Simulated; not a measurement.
# Bands by layer and vacuum level of monolayer Ta3SBr7, part 2 of 5

Aim: the bands that angle-resolved photoemission would see on monolayer Ta3SBr7, and the vacuum level.

DFT, PBEsol, plane-wave PAW, default files, scalar-relativistic (the session's first sound run).

So far. Step 2 (The crystal that the slab is cut from): The largest force, 0.28 eV/Å, shows that the atoms would still move at this level, mesh and basis. At -2.0 GPa the cell is away from the equilibrium volume of this level: left free, it would shrink.

### Step 3. Relaxation

System of this step: Ta3SBr7. The cell holds 11 atoms: 7 Br, 3 Ta and 1 S. Its edges and angles: a = 7.126 Å, b = 7.126 Å, c = 18.452 Å, α = 90.0°, β = 90.0°, γ = 60.0°. It derives from Ta3SBr7. How the cell was made: sheets cut from a layered crystal; 1 sheet. Regions: L1, 4 atoms (4 Br); L2, 3 atoms (3 Ta); L3, 4 atoms (1 S and 3 Br). Vacuum lies along c.

Levels and vacuum steps follow bond lengths, so the atoms are relaxed first. A dipole correction cancels the field between unlike faces. A dispersion term is on.

File input.yaml:

```yaml
crystal:
  lattice:
    - [7.126123648, 0.0, 0.0]
    - [3.564268431, 6.170707318, 0.0]
    - [0.0, 0.0, 18.4518914765]
  atoms:
    - { symbol: Br, position: [0.968403086, 0.968403086, 0.593537605] }
    - { symbol: Br, position: [0.968447546, 0.464006976, 0.593058978] }
    - { symbol: Br, position: [0.464006976, 0.968447546, 0.593058978] }
    - { symbol: Br, position: [0.46735011, 0.46735011, 0.576177552] }
    - { symbol: Ta, position: [0.667267156, 0.067267706, 0.500915312] }
    - { symbol: Ta, position: [0.067267706, 0.667267156, 0.500915312] }
    - { symbol: Ta, position: [0.667208295, 0.667208295, 0.500661368] }
    - { symbol: Br, position: [0.298868454, 0.298868454, 0.423877323] }
    - { symbol: Br, position: [0.803937225, 0.298779644, 0.423674313] }
    - { symbol: Br, position: [0.298779645, 0.803937224, 0.423674313] }
    - { symbol: S, position: [0.800925128, 0.800925128, 0.406462395] }
kpoints:
  mp_grid: { grid: [3, 3, 1] }
scf:
  occupations: { method: fermi_dirac, width: 0.02 }
  n_extra_bands: 10
hamiltonian:
  xc: pbesol
  pseudopotentials: { kind: paw }
  dispersion: d3bj
output:
  forces: true
  write_potential: true
  volumetric_format: []
efield:
  axis: 3
  dipole_correction: true
relax:
  f_tol: 0.03
  max_steps: 45
  cell: { fix: [c, alpha, beta] }
```

Launch:

```console
$ dft run input.yaml --threads 4 --pin off --max-ram 8192MiB --backend cpu --events-out ev --progress --plain --runs-dir out
```

Numbers of over 12 decimals in the logs are rounded to 6 here.

The log of the run:

```text
[...]
Crystal: 11 atoms, lattice volume = 811.389 Å³
Basis set: ecut = 420 eV, 15799 PW (Γ), exchange–correlation on 96×96×250 points (8 copies of the dense FFT grid, shifted against one another)
Bands: 57, of which v1, the nominal top of the filled ones, is band 47 counted from 1 (46 counted from 0)
Symmetry: 2 space group operations
[...]
k-points: 4 of 9 (time reversal used)
[...]
SCF iter   1: F=—  HF=-49472.231724 eV  |F-HF|=—  |Δ(HF+E_count)|=         —  Δρ=3.53e-3  dr2=1.40e-1  ethr=1.77e-3  p=0.173 e·Å  D=3.85e-2 V/Å  ΔV_dip=-0.71 eV  dr2_dipole=7.89e-3  V_vac-E_F(+/−)=4.45/5.16 eV  ⟨swp⟩=7.5  Hψ=1027  notcnv=0  defer=2
efield: sawtooth ramp at fractional position 0.9500 (placed from the atoms, in the widest stretch of the axis that holds none; the zero of the levels goes with the place), width 0.1000; the density the first Hamiltonian is built on has a dipole p = 0.173 e·Å; the dipole correction subtracts the counter field D = 3.85e-2 V/Å, which shifts the + side's vacuum level by -0.71 eV against the − side's; the planar-averaged density in the ramp window peaks in size at 5.0e-5 e/Å³
[...]
SCF iter   2: F=—  HF=-49472.209797 eV  |F-HF|=—  |Δ(HF+E_count)|=   2.19e-2  Δρ=1.74e-3  dr2=2.40e-2  ethr=1.49e-4  p=0.228 e·Å  D=5.09e-2 V/Å  ΔV_dip=-0.94 eV  dr2_dipole=2.84e-4  V_vac-E_F(+/−)=4.24/5.18 eV  ⟨swp⟩=3.0  Hψ=415  notcnv=0  defer=18
[...]
SCF iter   9: F=-49472.210294 eV  HF=-49472.210294 eV  |F-HF|=4.90e-8  |Δ(HF+E_count)|=   1.16e-6  Δρ=1.79e-6  dr2=4.08e-8  ethr=1.06e-10  p=0.240 e·Å  D=5.36e-2 V/Å  ΔV_dip=-0.99 eV  dr2_dipole=5.33e-10  V_vac-E_F(+/−)=4.24/5.23 eV  ⟨swp⟩=9.2  Hψ=1942  notcnv=0
SCF 1 converged in 9 iterations: F = -49472.210294 eV  dr2 = 4.08e-8
[...]
relax step   1: F+E_penalty+E_count = -49472.21029425 eV  Δ(F+E_penalty+E_count) = +0.000e0 eV  max|allowed force component| = 3.460e-1 eV/Å  Δτ_max = 0.0000 Å  P = -1.013 GPa  Ω = 811.389 Å³  fix = [c, alpha, beta]  reactions: c -0.633 GPa; alpha -0.004, beta -0.004 GPa/rad  (9 SCF iters, dr2 threshold 1.00e-7 eV, accepted)
Crystal: 11 atoms, lattice volume = 759.001 Å³
Basis set: ecut = 420 eV, 14837 PW (Γ), exchange–correlation on 96×96×250 points (8 copies of the dense FFT grid, shifted against one another)
[...]
iter 1 solved again at ethr=3.54e-4 eV; its pass at ethr=3.10e-3 eV (dr2=3.33e-1 eV) is discarded
SCF iter   1: F=—  HF=-49472.278268 eV  |F-HF|=—  |Δ(HF+E_count)|=         —  Δρ=3.55e-3  dr2=3.36e-1  ethr=3.54e-4  p=0.225 e·Å  D=5.36e-2 V/Å  ΔV_dip=-0.99 eV  dr2_dipole=5.12e-4  V_vac-E_F(+/−)=4.36/5.35 eV  ⟨swp⟩=4.2  Hψ=1314  notcnv=0
efield: sawtooth ramp at fractional position 0.9500 (handed on by an earlier solve), width 0.1000; the density the first Hamiltonian is built on has a dipole p = 0.225 e·Å; the dipole correction subtracts the counter field D = 5.36e-2 V/Å, which shifts the + side's vacuum level by -0.99 eV against the − side's; the planar-averaged density in the ramp window peaks in size at 2.5e-6 e/Å³
[...]
SCF iter   2: F=—  HF=-49472.211848 eV  |F-HF|=—  |Δ(HF+E_count)|=   6.64e-2  Δρ=1.88e-3  dr2=4.16e-2  ethr=3.54e-4  p=0.211 e·Å  D=5.03e-2 V/Å  ΔV_dip=-0.93 eV  dr2_dipole=1.93e-5  V_vac-E_F(+/−)=4.09/5.02 eV  ⟨swp⟩=3.8  Hψ=419  notcnv=0
[...]
SCF iter   8: F=-49472.203031 eV  HF=-49472.203030 eV  |F-HF|=6.99e-7  |Δ(HF+E_count)|=   4.63e-6  Δρ=9.33e-6  dr2=6.03e-7  ethr=1.17e-9  p=0.207 e·Å  D=4.93e-2 V/Å  ΔV_dip=-0.91 eV  dr2_dipole=5.57e-9  V_vac-E_F(+/−)=4.13/5.04 eV  ⟨swp⟩=12.0  Hψ=2187  notcnv=0
SCF 2 converged in 8 iterations: F = -49472.203031 eV  dr2 = 6.03e-7
relax step   2: F+E_penalty+E_count = -49472.20303111 eV  Δ(F+E_penalty+E_count) = +7.263e-3 eV  max|allowed force component| = 4.899e-1 eV/Å  Δτ_max = 0.1183 Å  P = +0.747 GPa  Ω = 759.001 Å³  energy of the carried Pulay correction = +2.830e-3 eV  fix = [c, alpha, beta]  (8 SCF iters, dr2 threshold 1.10e-6 eV, rejected (line search))
Crystal: 11 atoms, lattice volume = 785.630 Å³
Basis set: ecut = 420 eV, 15307 PW (Γ), exchange–correlation on 96×96×250 points (8 copies of the dense FFT grid, shifted against one another)
[...]
SCF iter  11: F=-49472.361367 eV  HF=-49472.361367 eV  |F-HF|=1.89e-10  |Δ(HF+E_count)|=   2.83e-9  Δρ=9.92e-8  dr2=8.54e-11  ethr=1.00e-12  p=0.221 e·Å  D=5.09e-2 V/Å  ΔV_dip=-0.94 eV  dr2_dipole=4.58e-13  V_vac-E_F(+/−)=4.17/5.11 eV  ⟨swp⟩=7.0  Hψ=1562  notcnv=0
SCF 3 converged in 11 iterations: F = -49472.361367 eV  dr2 = 8.54e-11
relax step   3: F+E_penalty+E_count = -49472.36136661 eV  Δ(F+E_penalty+E_count) = -1.511e-1 eV  max|allowed force component| = 4.394e-2 eV/Å  Δτ_max = 0.0331 Å  P = -0.182 GPa  Ω = 785.630 Å³  energy of the carried Pulay correction = +1.368e-3 eV  fix = [c, alpha, beta]  reactions: c +0.029 GPa; alpha -0.002, beta -0.002 GPa/rad  (11 SCF iters, accepted)
[...]
relax step   4: F+E_penalty+E_count = -49472.37223500 eV  Δ(F+E_penalty+E_count) = -1.087e-2 eV  max|allowed force component| = 5.900e-2 eV/Å  Δτ_max = 0.0122 Å  P = -0.010 GPa  Ω = 776.883 Å³  energy of the carried Pulay correction = +1.843e-3 eV  fix = [c, alpha, beta]  reactions: c +0.027 GPa; alpha -0.000, beta -0.000 GPa/rad  (8 SCF iters, dr2 threshold 2.09e-7 eV, accepted)
[...]
relax step   5: F+E_penalty+E_count = -49472.37260621 eV  Δ(F+E_penalty+E_count) = -3.712e-4 eV  max|allowed force component| = 1.098e-2 eV/Å  Δτ_max = 0.0056 Å  P = -0.008 GPa  Ω = 775.850 Å³  energy of the carried Pulay correction = +1.900e-3 eV  fix = [c, alpha, beta]  reactions: c -0.011 GPa; alpha -0.000, beta -0.000 GPa/rad  (6 SCF iters, dr2 threshold 2.18e-7 eV, accepted)
[...]
SCF iter   7: F=-49472.370710 eV  HF=-49472.370710 eV  |F-HF|=7.28e-12  |Δ(HF+E_count)|=  1.89e-10  Δρ=5.15e-8  dr2=8.61e-11  ethr=1.00e-12  p=0.213 e·Å  D=4.96e-2 V/Å  ΔV_dip=-0.92 eV  dr2_dipole=1.81e-11  V_vac-E_F(+/−)=4.17/5.09 eV  ⟨swp⟩=9.8  Hψ=1426  notcnv=0
SCF 6 converged in 7 iterations: F = -49472.370710 eV  dr2 = 8.61e-11
relax step   6: F+E_penalty+E_count = -49472.37070959 eV  Δ(F+E_penalty+E_count) = +1.897e-3 eV  max|allowed force component| = 1.100e-2 eV/Å  Δτ_max = 0.0000 Å  P = -0.008 GPa  Ω = 775.850 Å³  fix = [c, alpha, beta]  reactions: c -0.010 GPa; alpha -0.000, beta -0.000 GPa/rad  stress off target by 7.32e-3 GPa on what of the cell is left free  SCF on the basis re-selected at this cell (its energy is not comparable with the rows above)  (7 SCF iters)
basis re-selected at this cell: Δ(F+E_penalty+E_count) = +1.897e-3 eV, ΔP = -0.000 GPa vs the last step (what re-selecting the basis moved, of the pressure what is left beyond the Pulay correction that the steps carried, after the strain that the cell walked since its last selection, with what the two solves' SCF thresholds leave and, on support functions, any second-order correction that the steps lacked; it is no m [...]
SCF converged after 7 iterations
Free energy (F): -49472.370710 eV
[...]
Internal energy: -49472.370710 eV  (E = F + TS)
E sigma→0 (E₀):  -49472.370710 eV
Fermi energy:    -0.205088 eV
Dipole field:    D = 0.049621 V/Å  (p = 0.212755 e·Å, saw-weighted, corrected)
Work function:   Φ+ = 4.1707 eV   Φ− = 5.0863 eV
Levels:          The Fermi level and band energies are counted from a zero that moves with the ramp; work functions are not
[...]
--- Forces (eV/Å), atoms counted from 1 ---
  atom   1  Br    -0.00232418    -0.00134156    -0.00347325
  atom   2  Br     0.00028644     0.00221472    -0.00320542
  atom   3  Br     0.00206106    -0.00085970    -0.00320542
  atom   4  Br    -0.00009939    -0.00005737    -0.00087566
  atom   5  Ta     0.00055812    -0.01099997     0.00443427
  atom   6  Ta    -0.00924603     0.00598514     0.00443427
  atom   7  Ta     0.00995837     0.00574817     0.00340921
  atom   8  Br    -0.00046683    -0.00026946    -0.00249558
  atom   9  Br     0.00022675    -0.00037079    -0.00239777
  atom  10  Br    -0.00020767     0.00038181    -0.00239777
  atom  11  S     -0.00074697    -0.00043117     0.00578069
  max |Σ_I F_I| component: 7.57e-6 eV/Å
--- Stress (GPa, compression-positive) ---
       -0.007231      -0.000147       0.000378
       -0.000147      -0.007060       0.000218
        0.000378       0.000218      -0.010370
  P = ⅓ Tr σ = -0.0082 GPa (-0.082 kbar)
--- Band table (eV) ---
  k-point 0: bands = [... 43 lower, -2.0964, -1.3484, -0.8274, -0.8272, 0.3353, 1.3198, 1.3200, 2.1728, ... 6 higher]
  k-point 1: bands = [... 43 lower, -2.2683, -1.3340, -0.7874, -0.6972, 0.2730, 1.3714, 1.3771, 1.9463, ... 6 higher]
  k-point 2: bands = [... 43 lower, -2.2683, -1.3340, -0.7875, -0.6971, 0.2731, 1.3714, 1.3771, 1.9463, ... 6 higher]
  k-point 3: bands = [... 43 lower, -2.6745, -1.1864, -0.8148, -0.6728, 0.3084, 1.1648, 1.5998, 1.9510, ... 6 higher]
--- Relaxed structure (5 steps of the walk, 4 accepted, 1 SCFs on fresh bases) ---
  F+E_penalty+E_count = -49472.37070959 eV   max|allowed force component| = 1.100e-2 eV/Å   (the final SCF, on the basis selected at the relaxed cell)
  cell:  # Å, volume = 775.8504 Å³
    - [6.967921, -0.0006821, 0]
    - [3.484550, 6.034056, 0]
    - [0, 0, 18.4518914765]
  atoms:
    - { symbol: Br, position: [0.970537, 0.970537, 0.593138] }
    - { symbol: Br, position: [0.970528, 0.460512, 0.593139] }
    - { symbol: Br, position: [0.460512, 0.970528, 0.593139] }
    - { symbol: Br, position: [0.467193, 0.467193, 0.575586] }
    - { symbol: Ta, position: [0.664726, 0.072120, 0.500556] }
    - { symbol: Ta, position: [0.072120, 0.664726, 0.500556] }
    - { symbol: Ta, position: [0.664728, 0.664728, 0.500556] }
    - { symbol: Br, position: [0.297249, 0.297249, 0.424330] }
    - { symbol: Br, position: [0.807088, 0.297249, 0.424331] }
    - { symbol: Br, position: [0.297249, 0.807088, 0.424331] }
    - { symbol: S, position: [0.800532, 0.800532, 0.406350] }
```

Run time: 32 s. Hardware: 4 threads of Arm Neoverse V2, shared host; peak memory 1.2 GiB; 1.8 min of CPU time.

Step by step:

| step | energy less that of the first step (eV) | largest force component (eV/Å) | pressure (GPa) | volume (Å³) |
| --- | --- | --- | --- | --- |
| 1 | 0.0000 | 0.3460 | -1.01 | 811.39 |
| 2 | 0.0073 | 0.4899 | 0.75 | 759.00 |
| 3 | -0.1511 | 0.0439 | -0.18 | 785.63 |
| 4 | -0.1619 | 0.0590 | -0.01 | 776.88 |
| 5 | -0.1623 | 0.0110 | -0.01 | 775.85 |
| 6* | -0.1604 | 0.0110 | -0.01 | 775.85 |

Relaxation steps marked * repeat the geometry before them on a plane-wave basis chosen anew for their cell, so energy and pressure can jump there. Relaxation step 2 was tried and not accepted.

The run keeps the 2 symmetry operations that it works with, so distortions that break them were not tested.

| cell as run | before | after | change |
| --- | --- | --- | --- |
| a (Å) | 7.126 | 6.968 | -2.2 % |
| b (Å) | 7.126 | 6.968 | -2.2 % |
| γ (°) | 59.99 | 60.00 | +0.0 % |

The atoms that moved most (Å, along periodic axes as changes of fractional coordinates times the final cell, across vacuum about the mean position):

| atom | dx | dy | dz | length |
| --- | --- | --- | --- | --- |
| Ta6 | 0.025 | -0.015 | -0.007 | 0.030 |
| Ta5 | -0.001 | 0.029 | -0.007 | 0.030 |
| Ta7 | -0.026 | -0.015 | -0.002 | 0.030 |
| Br1 | 0.022 | 0.013 | -0.007 | 0.027 |
| Br10 | 0.000 | 0.019 | 0.012 | 0.023 |
| Br9 | 0.017 | -0.009 | 0.012 | 0.023 |
| Br2 | 0.002 | -0.021 | 0.001 | 0.021 |
| Br3 | -0.017 | 0.013 | 0.001 | 0.021 |

A gap read on the k-mesh alone can miss the band edges.

Numbers from this step:

| Quantity | Value |
| --- | --- |
| free energy | -49472.3707 eV |
| Fermi energy | -0.2051 eV |
| pressure | -0.008220 GPa |
| gap on the k-mesh | 0.9459 eV |
| ionisation potential, upper face | 4.638 eV |
| upper vacuum level less the lowest empty level (Kohn–Sham affinity) | 3.692 eV |
| ionisation potential, lower face | 5.554 eV |

The relaxation ends with a largest force component of 0.011 eV/Å.

(Part 2 of 5 ends here.)

[Logs are printed without paths, hosts, clocks, repeated set-up lines and the standing remarks that a program may print on its own settings, such as how far it seeks lower states.]

[Hosts, paths, dates, database ids (printed as entryN), source tags and the programs' standing remarks are cut or masked in the printed files.]

[Maps of the electrostatic potential energy from the program leave out the sawtooth potential of an applied field or a dipole correction, so their vacuum need not be flat; work functions include it.]
